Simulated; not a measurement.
## The self-interstitial N_i (6-fold void) in GaN (P6_3mc) at charge −1

Aim: the structure, spin and electronic states of N_i (6-fold void) in GaN (P6_3mc) with charge −1. The model is a cell of 72 host atoms with 1 N put in.

Main program and level: unnamed code; plane-wave PAW DFT, r2SCAN; relaxation and single points of a defect supercell at fixed charge in a uniform background.

### 1. Starting point

The cell holds 73 atoms: 36 Ga and 37 N. Cell: a = 9.550 Å, b = 9.550 Å, c = 10.368 Å, α = 90.0°, β = 90.0°, γ = 120.0°. It derives from GaN (space group P6_3mc). Nearest the centre at fractional (0.721, 0.776, 0.344): N73 at 0.00 Å, Ga65 at 1.87 Å, N67 at 1.87 Å, Ga41 at 1.87 Å, N43 at 1.87 Å, N68 at 1.87 Å, Ga66 at 1.87 Å, N35 at 2.91 Å. The cell carries charge −1.

As a file:

```xyz
73
Lattice="9.5498 0.0000 0.0000 -4.7749 8.2704 0.0000 0.0000 0.0000 10.3677" Properties=species:S:1:pos:R:3 pbc="T T T"
Ga    1.5916    0.9189    2.5873
Ga    0.0000    1.8379    5.1792
N     1.5916    0.9189    4.5405
N     0.0000    1.8379    1.9486
Ga    1.5916    0.9189    7.7711
Ga    0.0000    1.8379   10.3630
N     1.5916    0.9189    9.7243
N     0.0000    1.8379    7.1324
Ga    0.0000    3.6757    2.5873
Ga   -1.5916    4.5947    5.1792
N     0.0000    3.6757    4.5405
N    -1.5916    4.5947    1.9486
Ga    0.0000    3.6757    7.7711
Ga   -1.5916    4.5947   10.3630
N     0.0000    3.6757    9.7243
N    -1.5916    4.5947    7.1324
Ga   -1.5916    6.4325    2.5873
Ga   -3.1833    7.3515    5.1792
N    -1.5916    6.4325    4.5405
N    -3.1833    7.3515    1.9486
Ga   -1.5916    6.4325    7.7711
Ga   -3.1833    7.3515   10.3630
N    -1.5916    6.4325    9.7243
N    -3.1833    7.3515    7.1324
Ga    4.7749    0.9189    2.5873
Ga    3.1833    1.8379    5.1792
N     4.7749    0.9189    4.5405
N     3.1833    1.8379    1.9486
Ga    4.7749    0.9189    7.7711
Ga    3.1833    1.8379   10.3630
N     4.7749    0.9189    9.7243
N     3.1833    1.8379    7.1324
Ga    3.1833    3.6757    2.5873
Ga    1.5916    4.5947    5.1792
N     3.1833    3.6757    4.5405
N     1.5916    4.5947    1.9486
Ga    3.1833    3.6757    7.7711
Ga    1.5916    4.5947   10.3630
N     3.1833    3.6757    9.7243
N     1.5916    4.5947    7.1324
Ga    1.5916    6.4325    2.5873
Ga    0.0000    7.3515    5.1792
N     1.5916    6.4325    4.5405
N     0.0000    7.3515    1.9486
Ga    1.5916    6.4325    7.7711
Ga    0.0000    7.3515   10.3630
N     1.5916    6.4325    9.7243
N     0.0000    7.3515    7.1324
Ga    7.9582    0.9189    2.5873
Ga    6.3665    1.8379    5.1792
N     7.9582    0.9189    4.5405
N     6.3665    1.8379    1.9486
Ga    7.9582    0.9189    7.7711
Ga    6.3665    1.8379   10.3630
N     7.9582    0.9189    9.7243
N     6.3665    1.8379    7.1324
Ga    6.3665    3.6757    2.5873
Ga    4.7749    4.5947    5.1792
N     6.3665    3.6757    4.5405
N     4.7749    4.5947    1.9486
Ga    6.3665    3.6757    7.7711
Ga    4.7749    4.5947   10.3630
N     6.3665    3.6757    9.7243
N     4.7749    4.5947    7.1324
Ga    4.7749    6.4325    2.5873
Ga    3.1833    7.3515    5.1792
N     4.7749    6.4325    4.5405
N     3.1833    7.3515    1.9486
Ga    4.7749    6.4325    7.7711
Ga    3.1833    7.3515   10.3630
N     4.7749    6.4325    9.7243
N     3.1833    7.3515    7.1324
N     3.1833    6.4138    3.5639
```

Known beforehand: the electronic dielectric constant, (5.83, 5.83, 6.02), and the static one, (10.10, 10.10, 11.19), computed on the host (DFPT, PBEsol, on the r2SCAN cell), and a cell off the functional's own equilibrium shifts the ionic part.

The cell's shortest repeat is 9.5 Å.

### 2. Relaxation, r2SCAN

Each atom starts 0.05 Å or so off its site in a random direction: a symmetric start keeps its symmetry, and would miss off-centre moves and Jahn–Teller distortions. Forces are taken at one point at (¼, ¼, ¼). The cell holds 1 electron more than the neutral one, with a uniform background that keeps it neutral on the whole.

qm1.relax/input.yaml reads:

```yaml
crystal:
  lattice:
    - [3.18327254, 0.0, 0.0]
    - [-1.59163627, 2.75679489, 0.0]
    - [0.0, 0.0, 5.18383161]
  atoms:
    - { symbol: Ga, position: [0.66666667, 0.33333333, 0.49910624] }
    - { symbol: Ga, position: [0.33333333, 0.66666667, 0.99910624] }
    - { symbol: "N", position: [0.66666667, 0.33333333, 0.87589376] }
    - { symbol: "N", position: [0.33333333, 0.66666667, 0.37589376] }
  supercell: [3, 3, 2]
  defects:
    - { interstitial: { symbol: "N", position: [0.72109, 0.775513, 0.34375] } }
total_charge: -1
basis:
  ecutwfc: 500
  xc_grid: 2
hamiltonian:
  xc: r2scan
  pseudopotentials: { kind: paw, paw: { folder: soft_1 } }
kpoints:
  mp_grid: { grid: [1, 1, 1], shift: [0.25, 0.25, 0.25] }
scf:
  occupations: { method: fixed }
  max_iter: 60
output:
  forces: true
  charged_corrections: { epsilon: [5.83, 5.83, 6.02], static_epsilon: [10.1, 10.1, 11.19] }
relax:
  f_tol: 0.02
  max_steps: 80
  random_displacement: { amplitude: 0.05, seed: 4262 }
checkpoint:
  write: "../qm1.relax.run"
  compress: false
  write_wavefunctions: true
  write_every: 100000
```

The run is started by

```console
> dft run input.yaml --threads 6 --pin off --max-ram 37683MiB --backend cuda --events-out ev --progress --plain --runs-dir out
```

Numbers of over 12 decimals in the logs are rounded to 6 here.

The log of the run:

```text
[... repeated set-up lines and file paths are left out, and long positions are rounded to six places ...]
Engine: dft, x86_64-unknown-linux-gnu
Pseudopotentials: kind: paw
Pseudopotential: Ga, paw, valence charge 13, recommended cutoff 500 eV (meta_gga), soft_1/Ga.paw
Pseudopotential: N, paw, valence charge 5, recommended cutoff 500 eV (meta_gga), soft_1/N.paw
Functional definition: r2SCAN
  parameter k0 = 0.174
  parameter k1 = 0.065
  parameter a1 = 4.9479
  exchange = r2scan_x(k0 = k0, k1 = k1, a1 = a1)
  correlation = r2scan_c
device memory: the entry about to start is reckoned to put 5.1 GiB on a device that reports 78.0 GiB free
GPU FFT provider: cuFFT
GPU libraries: cuBLAS 13.8.2, cuFFT 12.4.0, cuSOLVER 12.3.4
Crystal: 73 atoms, lattice volume = 818.845 Å³
Basis set: ecut = 500 eV, 20899 PW (Γ), exchange–correlation on 144×144×160 points (8 copies of the dense FFT grid, shifted against one another)
Bands: 400, of which v1, the nominal top of the filled ones, is band 327 counted from 1 (326 counted from 0)
Symmetry: 1 space group operations
k-points: 1
Non-local potential: Ga, projectors of the file, l = 0: 2, l = 1: 2, l = 2: 3, l = 3: 1
Non-local potential: N, projectors of the file, l = 0: 2, l = 1: 2, l = 2: 1
PAW form: soft (Blöchl's): semilocal exchange-correlation on the pseudo side does not see the compensation charge
PAW frozen core: Ga, regenerated for the run's functional (the file was generated under x = pbe(κ = 0.804, μ = 0.219515), c = pbe(β = 0.066725))
PAW frozen core: N, regenerated for the run's functional (the file was generated under x = pbe(κ = 0.804, μ = 0.219515), c = pbe(β = 0.066725))
PAW one-centre angular grid: Ga, 590 points (default); XC on 160 Gauss nodes
PAW one-centre angular grid: N, 302 points (default); XC on 160 Gauss nodes
Initial density: superposition of atomic densities (chi_scale 0.1, normalization cell, long waves kept (reshape's long-wave potential 0.25 eV rms))
Initial wavefunctions: pseudopotential atomic-orbital guess
GPU buffer pool allocated for 414720 grid points (all kernels)
GPU transforms: local potential: pruned to the plane-wave sphere, on 72×72×75; band sums: pruned to the plane-wave sphere, on 72×72×80
Functional: x = r2scan, c = r2scan; τ floored in thin density (d = 2e-4 eV/Å³)
SCF iter   1: F=—  HF=-150727.298165 eV  |F-HF|=—  |Δ(HF+E_count)|=         —  Δρ=1.13e-1  dr2=8.53e1  dr2_τ=1.04e1  ethr=3.10e-3  ⟨swp⟩=4.0  Hψ=1066  notcnv=0  defer=68
preconditioner: auto → Resta (q_TF=auto, 2.628 Å⁻¹)  ε∞=4.5  [insulator: Δε(μ)=0.374 eV  Ē_g=17.698 eV  n_scr=236 (ndim 8)  ℏωp=33.2 eV  f_vac=0.000  ε∞_Penn≈4.5]
SCF iter   2: F=—  HF=-150710.827892 eV  |F-HF|=—  |Δ(HF+E_count)|=    1.65e1  Δρ=5.08e-2  dr2=1.18e1  dr2_τ=1.30e0  ethr=3.10e-3  ⟨swp⟩=2.0  Hψ=770  notcnv=0  defer=71
SCF iter   3: F=—  HF=-150712.387320 eV  |F-HF|=—  |Δ(HF+E_count)|=    1.56e0  Δρ=1.77e-2  dr2=1.95e0  dr2_τ=1.44e-1  ethr=1.81e-3  ⟨swp⟩=2.0  Hψ=338  notcnv=0  defer=71
SCF iter   4: F=—  HF=-150712.358687 eV  |F-HF|=—  |Δ(HF+E_count)|=   2.86e-2  Δρ=6.25e-3  dr2=3.30e-1  dr2_τ=3.39e-2  ethr=2.98e-4  ⟨swp⟩=3.0  Hψ=550  notcnv=0  defer=71
SCF iter   5: F=—  HF=-150712.338427 eV  |F-HF|=—  |Δ(HF+E_count)|=   2.03e-2  Δρ=3.14e-3  dr2=6.09e-2  dr2_τ=5.42e-3  ethr=5.04e-5  ⟨swp⟩=3.0  Hψ=666  notcnv=0  defer=71
SCF iter   6: F=—  HF=-150712.350208 eV  |F-HF|=—  |Δ(HF+E_count)|=   1.18e-2  Δρ=1.74e-3  dr2=2.10e-2  dr2_τ=1.82e-3  ethr=9.32e-6  ⟨swp⟩=3.0  Hψ=766  notcnv=0  defer=71
SCF iter   7: F=—  HF=-150712.348622 eV  |F-HF|=—  |Δ(HF+E_count)|=   1.59e-3  Δρ=3.10e-4  dr2=8.07e-4  dr2_τ=3.80e-5  ethr=3.21e-6  ⟨swp⟩=3.0  Hψ=664  notcnv=0  defer=71
SCF iter   8: F=—  HF=-150712.349190 eV  |F-HF|=—  |Δ(HF+E_count)|=   5.68e-4  Δρ=9.95e-5  dr2=8.55e-5  dr2_τ=8.57e-6  ethr=1.23e-7  ⟨swp⟩=2.0  Hψ=661  notcnv=0  defer=66
SCF iter   9: F=—  HF=-150712.349204 eV  |F-HF|=—  |Δ(HF+E_count)|=   1.39e-5  Δρ=4.65e-5  dr2=1.93e-5  dr2_τ=1.90e-6  ethr=1.31e-8  ⟨swp⟩=2.0  Hψ=661  notcnv=0  defer=66
SCF iter  10: F=-150712.349202 eV  HF=-150712.349204 eV  |F-HF|=2.77e-6  |Δ(HF+E_count)|=   6.57e-7  Δρ=2.71e-5  dr2=5.16e-6  dr2_τ=7.37e-7  ethr=1.53e-9  ⟨swp⟩=4.0  Hψ=1061  notcnv=0
SCF 1 converged in 10 iterations: F = -150712.349202 eV  dr2 = 5.16e-6
  greatest PAW one-centre occupation: 0.995 electrons in one spin orbital (limit 2), on the Ga atom at site 65 (counted from 0), in its partial waves of l = 2
relax step   1: F+E_penalty+E_count = -150712.34920152 eV  Δ(F+E_penalty+E_count) = +0.000e0 eV  max|allowed force component| = 5.313e0 eV/Å  Δτ_max = 0.0000 Å  (10 SCF iters, dr2 threshold 1.00e-5 eV, accepted)
[... the SCF cycles and remarks between the steps are left out from here to the last step ...]
relax step   2: F+E_penalty+E_count = -150716.09227318 eV  Δ(F+E_penalty+E_count) = -3.743e0 eV  max|allowed force component| = 3.922e0 eV/Å  Δτ_max = 0.1740 Å  (7 SCF iters, dr2 threshold 1.00e-4 eV, accepted)
relax step   3: F+E_penalty+E_count = -150717.64796355 eV  Δ(F+E_penalty+E_count) = -1.556e0 eV  max|allowed force component| = 2.172e0 eV/Å  Δτ_max = 0.1981 Å  (7 SCF iters, dr2 threshold 1.00e-4 eV, accepted)
relax step   4: F+E_penalty+E_count = -150718.51480713 eV  Δ(F+E_penalty+E_count) = -8.668e-1 eV  max|allowed force component| = 2.092e0 eV/Å  Δτ_max = 0.2000 Å  (6 SCF iters, dr2 threshold 1.00e-4 eV, accepted)
relax step   5: F+E_penalty+E_count = -150719.21096226 eV  Δ(F+E_penalty+E_count) = -6.962e-1 eV  max|allowed force component| = 1.374e0 eV/Å  Δτ_max = 0.1938 Å  (6 SCF iters, dr2 threshold 1.00e-4 eV, accepted)
relax step   6: F+E_penalty+E_count = -150719.77442027 eV  Δ(F+E_penalty+E_count) = -5.635e-1 eV  max|allowed force component| = 4.897e-1 eV/Å  Δτ_max = 0.2000 Å  (6 SCF iters, dr2 threshold 1.00e-4 eV, accepted)
relax step   7: F+E_penalty+E_count = -150719.93602048 eV  Δ(F+E_penalty+E_count) = -1.616e-1 eV  max|allowed force component| = 4.303e-1 eV/Å  Δτ_max = 0.2000 Å  (6 SCF iters, dr2 threshold 3.05e-5 eV, accepted)
relax step   8: F+E_penalty+E_count = -150719.98879474 eV  Δ(F+E_penalty+E_count) = -5.277e-2 eV  max|allowed force component| = 5.571e-1 eV/Å  Δτ_max = 0.2000 Å  (6 SCF iters, dr2 threshold 2.35e-5 eV, accepted)
relax step   9: F+E_penalty+E_count = -150720.00614334 eV  Δ(F+E_penalty+E_count) = -1.735e-2 eV  max|allowed force component| = 1.629e-1 eV/Å  Δτ_max = 0.0861 Å  (5 SCF iters, dr2 threshold 1.00e-4 eV, accepted)
relax step  10: F+E_penalty+E_count = -150720.00794497 eV  Δ(F+E_penalty+E_count) = -1.802e-3 eV  max|allowed force component| = 1.230e-1 eV/Å  Δτ_max = 0.0654 Å  (7 SCF iters, dr2 threshold 2.27e-6 eV, accepted)
relax step  11: F+E_penalty+E_count = -150720.01456188 eV  Δ(F+E_penalty+E_count) = -6.617e-3 eV  max|allowed force component| = 4.130e-2 eV/Å  Δτ_max = 0.0666 Å  (7 SCF iters, dr2 threshold 1.29e-6 eV, accepted)
SCF iter   1: F=—  HF=-150720.011590 eV  |F-HF|=—  |Δ(HF+E_count)|=         —  Δρ=6.14e-4  dr2=1.09e-3  dr2_τ=4.01e-3  ethr=1.76e-6  ⟨swp⟩=5.0  Hψ=904  notcnv=0  defer=71
SCF iter   2: F=—  HF=-150720.012370 eV  |F-HF|=—  |Δ(HF+E_count)|=   7.80e-4  Δρ=3.30e-4  dr2=3.33e-4  dr2_τ=8.78e-6  ethr=1.66e-7  ⟨swp⟩=2.0  Hψ=763  notcnv=0  defer=70
SCF iter   3: F=—  HF=-150720.012381 eV  |F-HF|=—  |Δ(HF+E_count)|=   1.13e-5  Δρ=5.27e-5  dr2=1.82e-5  dr2_τ=3.30e-6  ethr=5.10e-8  ⟨swp⟩=2.0  Hψ=660  notcnv=0  defer=67
SCF iter   4: F=—  HF=-150720.014846 eV  |F-HF|=—  |Δ(HF+E_count)|=   2.47e-3  Δρ=2.27e-5  dr2=3.27e-6  dr2_τ=5.59e-7  ethr=2.79e-9  ⟨swp⟩=2.0  Hψ=660  notcnv=0  defer=67
SCF iter   5: F=—  HF=-150720.014846 eV  |F-HF|=—  |Δ(HF+E_count)|=   2.26e-7  Δρ=7.22e-6  dr2=3.74e-7  dr2_τ=3.17e-8  ethr=5.00e-10  ⟨swp⟩=2.0  Hψ=660  notcnv=0  defer=67
SCF iter   6: F=-150720.014846 eV  HF=-150720.014846 eV  |F-HF|=4.63e-8  |Δ(HF+E_count)|=   1.52e-7  Δρ=2.71e-6  dr2=5.24e-8  dr2_τ=5.06e-9  ethr=1.53e-11  ⟨swp⟩=4.0  Hψ=1385  notcnv=0
SCF 12 converged in 6 iterations: F = -150720.014846 eV  dr2 = 5.24e-8
relax step  12: F+E_penalty+E_count = -150720.01484635 eV  Δ(F+E_penalty+E_count) = -2.845e-4 eV  max|allowed force component| = 9.818e-3 eV/Å  Δτ_max = 0.0077 Å  (6 SCF iters, accepted)
NSCF: frozen V_eff on 1 k-points
the band table was solved once a step of the walk had ended and its energy, with any forces and stress, was formed, with the checks that follow a solve (1900 applications of the Hamiltonian). They found nothing against the state; [...]
iter 1 solved again at ethr=8.05e-12 eV; its pass at ethr=3.10e-3 eV (dr2=5.27e-8 eV) is discarded
SCF iter   1: F=—  HF=-150720.014846 eV  |F-HF|=—  |Δ(HF+E_count)|=         —  Δρ=2.72e-6  dr2=5.25e-8  dr2_τ=5.06e-9  ethr=8.05e-12  ⟨swp⟩=2.0  Hψ=1436  notcnv=0
SCF iter   2: F=-150720.014846 eV  HF=-150720.014846 eV  |F-HF|=4.13e-9  |Δ(HF+E_count)|=   1.17e-8  Δρ=1.06e-6  dr2=1.00e-8  dr2_τ=8.75e-10  ethr=8.02e-12  ⟨swp⟩=4.0  Hψ=1305  notcnv=0
SCF 13 converged in 2 iterations: F = -150720.014846 eV  dr2 = 1.00e-8
NSCF: frozen V_eff on 1 k-points
the band table was solved once a step of the walk had ended and its energy, with any forces and stress, was formed, with the checks that follow a solve (1473 applications of the Hamiltonian). They found nothing against the state; [...]
SCF converged after 2 iterations
Free energy (F): -150720.014846 eV
Harris-Foulkes:  -150720.014846 eV  (|F-HF|=4.13e-9)
Internal energy: -150720.014846 eV  (E = F + TS)
E sigma→0 (E₀):  -150720.014846 eV
Fermi energy:    11.307796 eV
--- Per-component energies (eV) ---
  E_band       = -467.544943
  E_kinetic    = 8821.172165
  E_local      = -51066.957114  (includes V_loc(G=0)·N_el)
  E_nonlocal   = -1870.700106
  E_hartree    = 32408.309946
  E_xc         = -4246.487246
  E_vxc        = -5148.030421  (∫ρ·V_xc dr)
  E_paw        = -77223.908549  (= ΣΔE_a)
  E_vpaw       = -16300.510250  (= ΣTr[D̂ρ^β])
  E_aug_tail   = 0.000925  (compensation charges beyond the density's cutoff)
  E_vtau       = 280.860826  (kinetic-family band-sum trace: ∫τ·v_τ [+ j·A + Jᵃ·Aᵃ] dr)
  E_ewald      = -57516.840617
  E_core_change = -24.604250  (= ΣΔE_core)
  E_smearing   = -0.000000  (= −TS)
  E_closure    = -0.000000  (closes the sum)
  E_deformation_potential = -18.227234  (in the stress; not in F)
  Σ components = -150720.014846   (vs F -150720.014846, Δ=0.00e0)
--- Forces (eV/Å), atoms counted from 1 ---
  atom   1  Ga    -0.00003171     0.00095521    -0.00050148
  atom   2  Ga    -0.00040894    -0.00187754    -0.00041077
  [... 30 atoms left out ...]
  atom  33  Ga    -0.00272614    -0.00292080    -0.00286251
  [... 1 atom left out ...]
  atom  35  N      0.00174816    -0.00032014     0.00293117
  [... 5 atoms left out ...]
  atom  41  Ga    -0.00342791     0.00187523     0.00212314
  [... 1 atom left out ...]
  atom  43  N     -0.00424645    -0.00167016     0.00218900
  [... 16 atoms left out ...]
  atom  60  N      0.00380317    -0.00079056    -0.00169480
  [... 4 atoms left out ...]
  atom  65  Ga    -0.00279981     0.00139655    -0.00096264
  atom  66  Ga    -0.00327163     0.00214138     0.00620040
  atom  67  N     -0.00382667     0.00349649    -0.00740713
  atom  68  N     -0.00356674     0.00890011     0.00815288
  [... 4 atoms left out ...]
  atom  73  N      0.00981638    -0.00455808     0.00294138
  max |Σ_I F_I| component: 3.07e-3 eV/Å
--- Charged-cell corrections in eV (Makov–Payne, q = -1.000 e, ε = [10.100, 10.100, 11.190]) ---
  F (periodic)     = -150720.014846  (uncorrected; the corrections below are reported, never added to it)
  E_corr1          = +0.209877  (monopole, q²α_M/2ε̄L, of the cell on which ε is isotropic)
  F Makov-Payne    = -150719.804969  (F + E_corr1; no measured alignment; for a localised charge, not one spread in a band: unchecked)
  no potential alignment in this run, which stands beside a crystal: run the host's input off dft write-host-input, and read the two finished runs by dft place-levels (neither reads a slab, a wire or a sheet, whose cell leaves a vacuum)
--- Band table (eV) ---
  k-point 0: bands = ["-8.3496", "-7.0954", "-6.9196", "-6.8371", [... 392 left out ...] "18.8274", "18.9185", "18.9743", "19.0901"]
--- Relaxed structure (12 steps of the walk, 12 accepted, 0 SCFs on fresh bases) ---
  F+E_penalty+E_count = -150720.01484635 eV   max|allowed force component| = 9.818e-3 eV/Å
  atoms:
    - { symbol: Ga, position: [0.218900, 0.108420, 0.251030] }
    - { symbol: Ga, position: [0.109089, 0.219644, 0.499623] }
    [... 30 atoms left out ...]
    - { symbol: Ga, position: [0.554536, 0.442579, 0.249738] }
    [... 1 atom left out ...]
    - { symbol: N, position: [0.553629, 0.441852, 0.439187] }
    [... 5 atoms left out ...]
    - { symbol: Ga, position: [0.535902, 0.760283, 0.262116] }
    [... 1 atom left out ...]
    - { symbol: N, position: [0.538316, 0.767482, 0.450979] }
    [... 16 atoms left out ...]
    - { symbol: N, position: [0.775514, 0.548052, 0.187014] }
    [... 4 atoms left out ...]
    - { symbol: Ga, position: [0.893852, 0.759263, 0.263064] }
    - { symbol: Ga, position: [0.774695, 0.883569, 0.473849] }
    - { symbol: N, position: [0.893941, 0.766500, 0.451504] }
    - { symbol: N, position: [0.794249, 0.949750, 0.151702] }
    [... 4 atoms left out ...]
    - { symbol: N, position: [0.755450, 0.838679, 0.260798] }
```

Elapsed: 26 s, on 1 × NVIDIA H100 80GB HBM3 with 6 threads of AMD EPYC 7R13 (Zen 3), shared host; peak memory 1.8 GiB.

Step by step:

```tsv
step	energy less that of the first step (eV)	largest force component (eV/Å)
1	0.0000	5.3130
2	-3.7431	3.9224
3	-5.2988	2.1717
4	-6.1656	2.0919
5	-6.8618	1.3739
6	-7.4252	0.4897
7	-7.5868	0.4303
8	-7.6396	0.5571
9	-7.6569	0.1629
10	-7.6587	0.1230
11	-7.6654	0.0413
12	-7.6656	0.0098
```

The atoms that moved most (Å, from the sites as typed, ahead of the random displacement, the mean shift of all atoms taken out):

```tsv
atom	dx	dy	dz	length
N73	0.031	0.527	-0.854	1.004
N68	-0.129	0.508	-0.370	0.641
Ga66	0.001	-0.039	-0.260	0.263
Ga65	0.140	-0.148	0.146	0.251
Ga41	-0.099	-0.140	0.136	0.219
N67	0.107	-0.088	0.147	0.202
N43	-0.111	-0.080	0.141	0.197
Ga49	-0.009	0.195	-0.019	0.196
```

The largest force component ends at 0.0098 eV/Å, within the tolerance of 0.02 eV/Å. The energy fell by 7.67 eV, counted from the randomly displaced start.

Neighbours of N73 at the end:

```tsv
atom	distance (Å)
N68	1.466
Ga65	1.823
Ga41	1.840
Ga66	2.240
Ga49	2.448
N67	2.654
N43	2.691
Ga70	2.912
N51	2.924
```

Among the atoms that came to bonding distance: N68–N73 1.47 Å (from 1.87).

(Continued in part 2 of 2.)

[Logs are printed without paths, hosts, clocks, repeated set-up lines and the standing remarks that a program may print on its own settings, such as how far it seeks lower states.]

[Hosts, paths, dates, database ids (printed as entryN), source tags and the programs' standing remarks are cut or masked in the printed files.]

[A defect's name tells the site on which it was built; relaxed atoms can leave that site.]

[For some hosts the program warned that the k-mesh of the response run may be too coarse for force constants and the static dielectric constant; such warnings are not shown here.]
